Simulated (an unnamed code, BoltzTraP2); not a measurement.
# BN: deformation potentials from strained cells

Wanted: volume and shear deformation potentials of BN, with elastic constants from the same runs. The cell was relaxed beforehand at this level; its volume lies 4.8 % over that of the starting entry.

Calculated with the unnamed code; DFT LDA, scalar-relativistic, plane waves, PAW.

## (1) The structure

Symmetry: Cm, No. 8, monoclinic system. Conventional cell: a = 4.310 Å, b = 2.489 Å, c = 3.538 Å, α = 90.00°, β = 114.35°, γ = 90.00°. Nearest to B lie 3 N at 1.44 Å. Nearest to N lie 3 B at 1.44 Å. Farther neighbours and most contacts between anions are not listed.

## (2) Tight relaxation

The runs that follow take small differences, which need a base closer to rest than an ordinary relaxation gives.

Input file input.yaml:

```yaml
crystal:
  lattice:
    - [2.4778433292, 0.002170903, -0.2306844335]
    - [-1.2298412312, 2.1510893291, 0.2306990848]
    - [-0.9241378094, -0.9026872782, 3.2795852819]
  atoms:
    - { symbol: B, position: [0.9911374797, 0.991453138, -0.0060240784] }
    - { symbol: "N", position: [0.6570115203, 0.324430862, 0.9928290784] }
kpoints:
  mp_grid: { grid: [12, 12, 12] }
hamiltonian:
  xc: lda
scf:
  occupations: { method: fixed }
output:
  forces: true
  stress: true
  eigenvalues: true
relax:
  adjacent_minimum: "off"
  f_tol: 0.001
  max_steps: 60
  cell: { stress_tol: 0.01 }
```

Command:

```bash
$ dft run input.yaml --threads 2 --pin off --max-ram 5120MiB --backend cpu --events-out ev --progress --plain --runs-dir out
```

Numbers of over 12 decimals in the logs are rounded to 6 here.

Output:

```text
[...]
F+E_penalty+E_count = -526.34807354 eV   max|allowed force component| = 2.907e-5 eV/Å   (the final SCF, on the basis selected at the relaxed cell)
  cell:  # Å, volume = 17.2864 Å³
    - [2.477213, 0.00242912, -0.237707]
    - [-1.229304, 2.150674, 0.237718]
    - [-0.933028, -0.897433, 3.282456]
  atoms:
    - { symbol: B, position: [0.991124, 0.991467, -0.00602329] }
    - { symbol: N, position: [0.657025, 0.324417, 0.992828] }
[key lines of the parts left out:]
SCF converged after 4 iterations
Free energy (F): -526.348074 eV
Fermi energy:    4.866030 eV
P = ⅓ Tr σ = 0.0008 GPa (0.008 kbar)
```

Wall time 43 s (2 threads of Arm Neoverse V2, shared host); peak memory 0.38 GiB.

Step by step:

| step | energy less that of the first step (eV) | largest force component (eV/Å) | pressure (GPa) | volume (Å³) |
| --- | --- | --- | --- | --- |
| 1 | 0.0000 | 0.0031 | -0.01 | 17.29 |
| 2 | -0.0001 | 0.0020 | 0.00 | 17.27 |
| 3 | -0.0002 | 0.0007 | 0.00 | 17.25 |
| 4 | -0.0002 | 0.0045 | -0.01 | 17.26 |
| 5 | -0.0002 | 0.0001 | 0.00 | 17.26 |
| 6* | 0.0000 | 0.0001 | -0.02 | 17.26 |
| 7 | 0.0001 | 0.0000 | 0.00 | 17.27 |
| 8* | 0.0000 | 0.0000 | 0.01 | 17.27 |
| 9 | 0.0000 | 0.0000 | 0.00 | 17.28 |
| 10* | 0.0000 | 0.0000 | 0.00 | 17.28 |
| 11 | 0.0000 | 0.0000 | 0.00 | 17.29 |
| 12* | 0.0000 | 0.0000 | 0.00 | 17.29 |

Relaxation steps marked * repeat the geometry before them on a plane-wave basis chosen anew for their cell, so energy and pressure can jump there.

Forces are held to the 2 operations that the run works with; a distortion that breaks them can't arise in this run.

| cell as run | before | after | change |
| --- | --- | --- | --- |
| a (Å) | 2.489 | 2.489 | +0.0 % |
| b (Å) | 2.489 | 2.489 | +0.0 % |
| c (Å) | 3.525 | 3.529 | +0.1 % |
| α (°) | 90.32 | 90.02 | -0.3 % |
| β (°) | 110.34 | 110.63 | +0.3 % |
| volume (Å³/atom) | 8.65 | 8.64 | -0.0 % |

The relaxed structure:

```xyz
2
Lattice="2.4772 0.0024 -0.2377 -1.2293 2.1507 0.2377 -0.9330 -0.8974 3.2825" Properties=species:S:1:pos:R:3 pbc="T T T"
B     1.2420    2.1401   -0.0197
N     0.3024   -0.1917    3.1799
```

Numbers from this step:

| Property | Result |
| --- | --- |
| free energy | -526.3481 eV |
| pressure | 8.31e-4 GPa |
| energy per atom | -263.1740 eV |
| volume per atom | 8.643 Å³ |
| VBM k | 0.3333, 0.4167, 0 |
| CBM k | -0.5, -0.5, -0.5 |
| gap on the ground-state mesh | 4.033 eV |
| direct gap on the ground-state mesh | 4.614 eV |

## (3) Curvature at the band edges

Central differences along 13 directions give the curvature at each extremum. Two step lengths are used, which the caption names.

Input file input.yaml:

```yaml
crystal:
  lattice:
    - [2.477213239, 0.0024291185, -0.2377066007]
    - [-1.2293043113, 2.1506735867, 0.2377178878]
    - [-0.9330284809, -0.89743348, 3.2824564068]
  atoms:
    - { symbol: B, position: [0.9911239995, 0.9914667125, -0.0060232881] }
    - { symbol: "N", position: [0.6570250005, 0.3244172875, 0.9928282881] }
kpoints:
  mp_grid: { grid: [12, 12, 12] }
hamiltonian:
  xc: lda
scf:
  occupations: { method: gaussian, width: 0.01 }
  n_extra_bands: 8
output:
  eigenvalues: true
  eigenstates:
    kpoints:
      - [-0.5, -0.5, -0.5]
      - [-0.496845914, -0.501565199, -0.501187969]
      - [-0.499996907, -0.497261677, -0.501142648]
      - [-0.500302657, -0.499697328, -0.495820647]
      - [-0.497767538, -0.499170476, -0.501647995]
      - [-0.497771911, -0.503043049, -0.500032047]
      - [-0.497983736, -0.500892741, -0.497884772]
      - [-0.497555713, -0.501320784, -0.50379527]
      [... 257 more points cut here ...]
checkpoint:
  read: start.run
  write: ck
  compress: false
  write_wavefunctions: false
  write_every: 100000
```

Output:

```text
[...]
Crystal: 2 atoms, lattice volume = 17.286 Å³
Basis set: ecut = 420 eV, 311 PW (Γ)
Bands: 12, of which v1, the nominal top of the filled ones, is band 4 counted from 1 (3 counted from 0)
Symmetry: 2 space group operations
[...]
k-points: 476 of 1728 (time reversal used)
[...]
Fermi energy:    6.882397 eV
[...]
--- Band table (eV; the first three rows and the last of 476) ---
  k-point 0: bands = [-12.8497, 0.8430, 3.6048, 3.6049, 10.0331, 16.6127, 16.6130, 18.0910, ... 4 higher]
  k-point 1: bands = [-12.8258, 0.6243, 3.6023, 3.6023, 10.3942, 16.6055, 16.6058, 18.0815, ... 4 higher]
  k-point 2: bands = [-12.7590, 0.0834, 3.5974, 3.5974, 11.3471, 16.5874, 16.5875, 18.0539, ... 4 higher]
  k-point 475: bands = [-9.4387, -3.9342, 0.6899, 3.5684, 8.8987, 14.9165, 19.1932, 22.8860, ... 4 higher]
[key lines of the parts left out:]
SCF converged after 6 iterations
Free energy (F): -526.348074 eV
```

Elapsed: 5.9 s, on 2 threads; peak memory 0.38 GiB.

This step gave:

- gap: 3.953 eV
- least direct gap at the extrema: 4.687 eV

Principal masses from central differences at 0.008 and 0.03 1/Å; none where several bands meet, where no mass tensor could be fitted or where the gap at the point is too small for a parabola. Band extrema:

| band | point | k1 | k2 | k3 | valleys in the zone | degeneracy | E - E_VBM (eV) | direct gap there (eV) | m1 (m_e) | m2 (m_e) | m3 (m_e) | DOS mass of one valley (m_e) | conductivity mass (m_e) | non-parabolicity (1/eV) |
| --- | --- | --- | --- | --- | --- | --- | --- | --- | --- | --- | --- | --- | --- | --- |
| conduction | Y_2 | -0.5 | -0.5 | -0.5 | 1 | 1 | 3.953 | 5.33 | 0.228 | 0.983 | 2.34 | 0.807 | 0.515 | - |
| conduction | L_2 | 0 | -0.5 | -0.5 | 2 | 1 | 3.955 | 5.332 | 0.209 | 0.899 | 2.62 | 0.789 | 0.477 | - |
| conduction | (0.12,-0.56,0.44) | 0.1228 | 0.4386 | 0.4386 | 4 | 1 | 4.091 | 5.232 | 0.233 | 1.05 | 4.76 | 1.05 | 0.549 | - |
| valence | (0.31,-0.61,0) | 0.3075 | 0.3865 | 0.0026 | 4 | 1 | 0 | 4.688 | 0.596 | 0.615 | 28.1 | 2.18 | 0.898 | - |
| valence | (0.31,0.31,-0.31) | 0.3067 | 0.3067 | -0.3067 | 2 | 1 | -9.00e-4 | 4.687 | 0.595 | 0.61 | 43.5 | 2.51 | 0.898 | - |

The refined gap is 3.953 eV, 80 meV under the value on the ground-state mesh, which misses an extremum.

## (4) Strained cell: uniform, +0.5 %

Uniform scaling of the cell gives the volume potentials and the stiffness against it.

The cell differs from the one that the last finished run ended in (a 2.489 → 2.501 Å, b 2.489 → 2.501 Å, c 3.529 → 3.546 Å).

Input file input.yaml:

```yaml
crystal:
  lattice:
    - [2.4895993052, 0.0024412641, -0.2388951337]
    - [-1.2354508328, 2.1614269546, 0.2389064772]
    - [-0.9376936233, -0.9019206474, 3.2988686888]
  atoms:
    - { symbol: B, position: [0.9911239995, 0.9914667125, -0.0060232881] }
    - { symbol: "N", position: [0.6570250005, 0.3244172875, 0.9928282881] }
kpoints:
  mp_grid: { grid: [10, 10, 10] }
hamiltonian:
  xc: lda
scf:
  occupations: { method: gaussian, width: 0.01 }
  n_extra_bands: 6
output:
  forces: true
  stress: true
  eigenvalues: true
  eigenstates:
    kpoints:
      - [0.5, 0.5, 0.5]
      - [0.0, 0.5, 0.5]
      - [0.5, 0.0, 0.0]
      - [-0.122787236, -0.438628622, -0.438562135]
      - [-0.438628622, -0.122787236, -2.2007e-05]
      - [-0.307524293, -0.386456849, -0.002569867]
      - [-0.386456849, -0.307524293, -0.303448991]
  write_potential: true
  volumetric_format: npy
relax:
  adjacent_minimum: "off"
  f_tol: 0.002
  max_steps: 30
```

Output:

```text
[...]
0.513263      -0.297509      -0.210940
  P = ⅓ Tr σ = -3.7662 GPa (-37.662 kbar)
--- Band table (eV; the first three rows and the last of 282) ---
[...]
--- Relaxed structure (2 steps of the walk, 2 accepted, 0 SCFs on fresh bases) ---
  F+E_penalty+E_count = -526.34503749 eV   max|allowed force component| = 1.627e-3 eV/Å
  atoms:
    - { symbol: B, position: [0.991124, 0.99146671245, -0.00602329] }
    - { symbol: N, position: [0.657025, 0.32441728755, 0.992828] }
[key lines of the parts left out:]
SCF converged after 2 iterations
Free energy (F): -526.345037 eV
Fermi energy:    6.765184 eV
```

Run time: 4.7 s. Hardware: 2 threads; peak memory 0.34 GiB.

Hardly anything moved in the relaxation; the energy changed by under 0.2 meV an atom.

From the run's Fermi level; bands 1 to 4 are filled. Levels at the listed points:

| k1 | k2 | k3 | band 2 (eV) | band 3 (eV) | band 4 (eV) | band 5 (eV) | band 6 (eV) | band 7 (eV) |
| --- | --- | --- | --- | --- | --- | --- | --- | --- |
| 0.5 | 0.5 | 0.5 | -10.79 | -6.197 | -3.319 | 1.974 | 7.851 | 12.16 |
| 0 | 0.5 | 0.5 | -10.79 | -6.197 | -3.317 | 1.976 | 7.85 | 12.16 |
| 0.5 | 0 | 0 | -10.79 | -6.197 | -3.317 | 1.976 | 7.85 | 12.16 |
| -0.1228 | -0.4386 | -0.4386 | -10.63 | -6.991 | -3.087 | 2.107 | 8.963 | 11.79 |
| -0.4386 | -0.1228 | 0 | -10.63 | -6.991 | -3.087 | 2.107 | 8.963 | 11.79 |
| -0.3075 | -0.3865 | -0.0026 | -10.07 | -8.837 | -1.966 | 2.685 | 10.02 | 10.81 |
| -0.3865 | -0.3075 | -0.3034 | -10.07 | -8.837 | -1.966 | 2.685 | 10.02 | 10.81 |

The pressure is -3.77 GPa.

## (5) Strained cell: uniform, -0.5 %

The opposite sign, so that central differences cancel the even orders.

The cell differs from the one that the last finished run ended in (a 2.501 → 2.476 Å, b 2.501 → 2.476 Å, c 3.546 → 3.511 Å).

input.yaml: that of step 4 with these lines changed.

```diff
@@ -2,5 +2,5 @@
   lattice:
-    - [2.4895993052, 0.0024412641, -0.2388951337]
-    - [-1.2354508328, 2.1614269546, 0.2389064772]
-    - [-0.9376936233, -0.9019206474, 3.2988686888]
+    - [2.4648271728, 0.0024169729, -0.2365180677]
+    - [-1.2231577897, 2.1399202188, 0.2365292983]
+    - [-0.9283633385, -0.8929463126, 3.2660441247]
   atoms:
```

Output:

```text
[...]
Crystal: 2 atoms, lattice volume = 17.028 Å³
Basis set: ecut = 420 eV, 311 PW (Γ)
Bands: 10, of which v1, the nominal top of the filled ones, is band 4 counted from 1 (3 counted from 0)
Symmetry: 2 space group operations
[...]
k-points: 282 of 1000 (time reversal used)
[...]
-0.546865       0.316986       0.236095
  P = ⅓ Tr σ = 3.9949 GPa (39.949 kbar)
--- Band table (eV; the first three rows and the last of 282) ---
[...]
--- Relaxed structure (1 steps of the walk, 1 accepted, 0 SCFs on fresh bases) ---
  F+E_penalty+E_count = -526.34493399 eV   max|allowed force component| = 1.643e-3 eV/Å
  atoms:
    - { symbol: B, position: [0.991124, 0.991467, -0.0060232881] }
    - { symbol: N, position: [0.65702500055, 0.32441728755, 0.992828] }
[key lines of the parts left out:]
SCF converged after 6 iterations
Free energy (F): -526.344934 eV
Fermi energy:    7.074236 eV
```

Run time: 2.9 s. Hardware: 2 threads; peak memory 0.34 GiB.

No atom moved by 0.005 Å in the relaxation.

From the run's Fermi level; bands 1 to 4 are filled. Levels at the listed points:

| k1 | k2 | k3 | band 2 (eV) | band 3 (eV) | band 4 (eV) | band 5 (eV) | band 6 (eV) | band 7 (eV) |
| --- | --- | --- | --- | --- | --- | --- | --- | --- |
| 0.5 | 0.5 | 0.5 | -10.92 | -6.261 | -3.382 | 1.986 | 8.147 | 12.39 |
| 0 | 0.5 | 0.5 | -10.92 | -6.261 | -3.381 | 1.989 | 8.147 | 12.39 |
| 0.5 | 0 | 0 | -10.92 | -6.261 | -3.381 | 1.989 | 8.147 | 12.39 |
| -0.1228 | -0.4386 | -0.4386 | -10.76 | -7.062 | -3.143 | 2.129 | 9.265 | 11.99 |
| -0.4386 | -0.1228 | 0 | -10.76 | -7.062 | -3.143 | 2.129 | 9.265 | 11.99 |
| -0.3075 | -0.3865 | -0.0026 | -10.24 | -8.899 | -1.979 | 2.745 | 10.16 | 10.95 |
| -0.3865 | -0.3075 | -0.3034 | -10.24 | -8.899 | -1.979 | 2.745 | 10.16 | 10.95 |

The pressure is 3.99 GPa.

## (6) Strained cell: along x, +0.5 %

A stretch along x gives the potentials and stresses for that axis.

The cell differs from the one that the last finished run ended in (a 2.476 → 2.501 Å, b 2.476 → 2.492 Å, c 3.511 → 3.530 Å).

input.yaml: that of step 5 with these lines changed.

```diff
@@ -2,5 +2,5 @@
   lattice:
-    - [2.4648271728, 0.0024169729, -0.2365180677]
-    - [-1.2231577897, 2.1399202188, 0.2365292983]
-    - [-0.9283633385, -0.8929463126, 3.2660441247]
+    - [2.4895993052, 0.0024291185, -0.2377066007]
+    - [-1.2354508328, 2.1506735867, 0.2377178878]
+    - [-0.9376936233, -0.89743348, 3.2824564068]
   atoms:
```

Output:

```text
[...]
Crystal: 2 atoms, lattice volume = 17.373 Å³
Basis set: ecut = 420 eV, 325 PW (Γ)
Bands: 10, of which v1, the nominal top of the filled ones, is band 4 counted from 1 (3 counted from 0)
Symmetry: 1 space group operations
[...]
k-points: 504 of 1000 (time reversal used)
[...]
0.420273      -0.037419      -0.040733
  P = ⅓ Tr σ = -1.8683 GPa (-18.683 kbar)
--- Band table (eV; the first three rows and the last of 504) ---
[...]
--- Relaxed structure (4 steps of the walk, 4 accepted, 0 SCFs on fresh bases) ---
  F+E_penalty+E_count = -526.34687056 eV   max|allowed force component| = 1.803e-4 eV/Å
  atoms:
    - { symbol: B, position: [0.991308, 0.991824, -0.00601744] }
    - { symbol: N, position: [0.656841, 0.324060, 0.992822] }
[key lines of the parts left out:]
SCF converged after 2 iterations
Free energy (F): -526.346871 eV
Fermi energy:    6.860498 eV
```

Wall time 16 s (2 threads); peak memory 0.4 GiB; 32 s of CPU time.

Hardly anything moved in the relaxation; the energy changed by under 0.2 meV an atom.

From the run's Fermi level; bands 1 to 4 are filled. Levels at the listed points:

| k1 | k2 | k3 | band 2 (eV) | band 3 (eV) | band 4 (eV) | band 5 (eV) | band 6 (eV) | band 7 (eV) |
| --- | --- | --- | --- | --- | --- | --- | --- | --- |
| 0.5 | 0.5 | 0.5 | -10.82 | -6.176 | -3.346 | 1.963 | 7.983 | 12.25 |
| 0 | 0.5 | 0.5 | -10.8 | -6.263 | -3.304 | 2.008 | 7.826 | 12.24 |
| 0.5 | 0 | 0 | -10.82 | -6.175 | -3.34 | 1.974 | 7.982 | 12.24 |
| -0.1228 | -0.4386 | -0.4386 | -10.64 | -7.05 | -3.073 | 2.138 | 8.938 | 11.85 |
| -0.4386 | -0.1228 | 0 | -10.66 | -6.976 | -3.106 | 2.109 | 9.098 | 11.87 |
| -0.3075 | -0.3865 | -0.0026 | -10.1 | -8.847 | -1.957 | 2.71 | 10.07 | 10.88 |
| -0.3865 | -0.3075 | -0.3034 | -10.1 | -8.837 | -1.961 | 2.712 | 10.05 | 10.85 |

## (7) Strained cell: along x, -0.5 %

The same strain reversed: the difference of the two runs gives the linear term.

The cell differs from the one that the last finished run ended in (a 2.501 → 2.476 Å, b 2.492 → 2.486 Å, γ 120.1 → 119.9°; other edges change by under 0.2 %).

input.yaml: that of step 6 with these lines changed.

```diff
@@ -2,5 +2,5 @@
   lattice:
-    - [2.4895993052, 0.0024291185, -0.2377066007]
-    - [-1.2354508328, 2.1506735867, 0.2377178878]
-    - [-0.9376936233, -0.89743348, 3.2824564068]
+    - [2.4648271728, 0.0024291185, -0.2377066007]
+    - [-1.2231577897, 2.1506735867, 0.2377178878]
+    - [-0.9283633385, -0.89743348, 3.2824564068]
   atoms:
```

Output:

```text
[...]
Crystal: 2 atoms, lattice volume = 17.200 Å³
Basis set: ecut = 420 eV, 311 PW (Γ)
Bands: 10, of which v1, the nominal top of the filled ones, is band 4 counted from 1 (3 counted from 0)
Symmetry: 1 space group operations
[...]
k-points: 504 of 1000 (time reversal used)
[...]
-0.439052       0.041586       0.051726
  P = ⅓ Tr σ = 1.9235 GPa (19.235 kbar)
--- Band table (eV; the first three rows and the last of 504) ---
[...]
--- Relaxed structure (4 steps of the walk, 4 accepted, 0 SCFs on fresh bases) ---
  F+E_penalty+E_count = -526.34680209 eV   max|allowed force component| = 8.349e-5 eV/Å
  atoms:
    - { symbol: B, position: [0.990931, 0.991094, -0.00603121] }
    - { symbol: N, position: [0.657218, 0.324790, 0.992836] }
[key lines of the parts left out:]
SCF converged after 2 iterations
Free energy (F): -526.346802 eV
Fermi energy:    6.960439 eV
```

Wall time 16 s (2 threads); peak memory 0.4 GiB.

No atom moved by 0.005 Å in the relaxation.

From the run's Fermi level; bands 1 to 4 are filled. Levels at the listed points:

| k1 | k2 | k3 | band 2 (eV) | band 3 (eV) | band 4 (eV) | band 5 (eV) | band 6 (eV) | band 7 (eV) |
| --- | --- | --- | --- | --- | --- | --- | --- | --- |
| 0.5 | 0.5 | 0.5 | -10.87 | -6.265 | -3.337 | 2.014 | 8.03 | 12.31 |
| 0 | 0.5 | 0.5 | -10.89 | -6.176 | -3.378 | 1.973 | 8.187 | 12.32 |
| 0.5 | 0 | 0 | -10.87 | -6.266 | -3.34 | 2.01 | 8.029 | 12.32 |
| -0.1228 | -0.4386 | -0.4386 | -10.73 | -6.985 | -3.139 | 2.114 | 9.306 | 11.95 |
| -0.4386 | -0.1228 | 0 | -10.71 | -7.06 | -3.105 | 2.144 | 9.145 | 11.93 |
| -0.3075 | -0.3865 | -0.0026 | -10.18 | -8.873 | -1.971 | 2.737 | 10.12 | 10.9 |
| -0.3865 | -0.3075 | -0.3034 | -10.19 | -8.883 | -1.967 | 2.735 | 10.14 | 10.94 |

## (8) Strained cell: along y, +0.5 %

A stretch along y gives the potentials and stresses for that axis.

The cell differs from the one that the last finished run ended in (a 2.476 → 2.489 Å, b 2.486 → 2.498 Å; other edges change by under 0.2 %).

input.yaml: that of step 7 with these lines changed.

```diff
@@ -2,5 +2,5 @@
   lattice:
-    - [2.4648271728, 0.0024291185, -0.2377066007]
-    - [-1.2231577897, 2.1506735867, 0.2377178878]
-    - [-0.9283633385, -0.89743348, 3.2824564068]
+    - [2.477213239, 0.0024412641, -0.2377066007]
+    - [-1.2293043113, 2.1614269546, 0.2377178878]
+    - [-0.9330284809, -0.9019206474, 3.2824564068]
   atoms:
```

Output:

```text
[...]
Crystal: 2 atoms, lattice volume = 17.373 Å³
Basis set: ecut = 420 eV, 323 PW (Γ)
Bands: 10, of which v1, the nominal top of the filled ones, is band 4 counted from 1 (3 counted from 0)
Symmetry: 1 space group operations
[...]
k-points: 504 of 1000 (time reversal used)
[...]
0.098849      -0.264119      -0.024614
  P = ⅓ Tr σ = -1.8795 GPa (-18.795 kbar)
--- Band table (eV; the first three rows and the last of 504) ---
[...]
--- Relaxed structure (4 steps of the walk, 4 accepted, 0 SCFs on fresh bases) ---
  F+E_penalty+E_count = -526.34684792 eV   max|allowed force component| = 1.983e-4 eV/Å
  atoms:
    - { symbol: B, position: [0.990953, 0.991117, -0.00601696] }
    - { symbol: N, position: [0.657196, 0.324767, 0.992822] }
[key lines of the parts left out:]
SCF converged after 2 iterations
Free energy (F): -526.346848 eV
Fermi energy:    6.859282 eV
```

It took 14 s on 2 threads; peak memory 0.4 GiB.

From the run's Fermi level; bands 1 to 4 are filled. Levels at the listed points:

| k1 | k2 | k3 | band 2 (eV) | band 3 (eV) | band 4 (eV) | band 5 (eV) | band 6 (eV) | band 7 (eV) |
| --- | --- | --- | --- | --- | --- | --- | --- | --- |
| 0.5 | 0.5 | 0.5 | -10.8 | -6.233 | -3.317 | 1.993 | 7.879 | 12.25 |
| 0 | 0.5 | 0.5 | -10.83 | -6.144 | -3.353 | 1.96 | 8.035 | 12.24 |
| 0.5 | 0 | 0 | -10.8 | -6.233 | -3.316 | 1.995 | 7.879 | 12.25 |
| -0.1228 | -0.4386 | -0.4386 | -10.66 | -6.951 | -3.118 | 2.098 | 9.152 | 11.88 |
| -0.4386 | -0.1228 | 0 | -10.64 | -7.024 | -3.084 | 2.127 | 8.992 | 11.86 |
| -0.3075 | -0.3865 | -0.0026 | -10.1 | -8.839 | -1.96 | 2.711 | 10.06 | 10.86 |
| -0.3865 | -0.3075 | -0.3034 | -10.1 | -8.85 | -1.955 | 2.708 | 10.08 | 10.89 |

[end of part 1 of 2]

[Launcher and loader lines and one remark on files are left out of these logs.]

[Logs are printed without paths, hosts, clocks, repeated set-up lines and the standing remarks that a program may print on its own settings, such as how far it seeks lower states.]

[Hosts, paths, dates, database ids (printed as entryN), source tags and the programs' standing remarks are cut or masked in the printed files.]
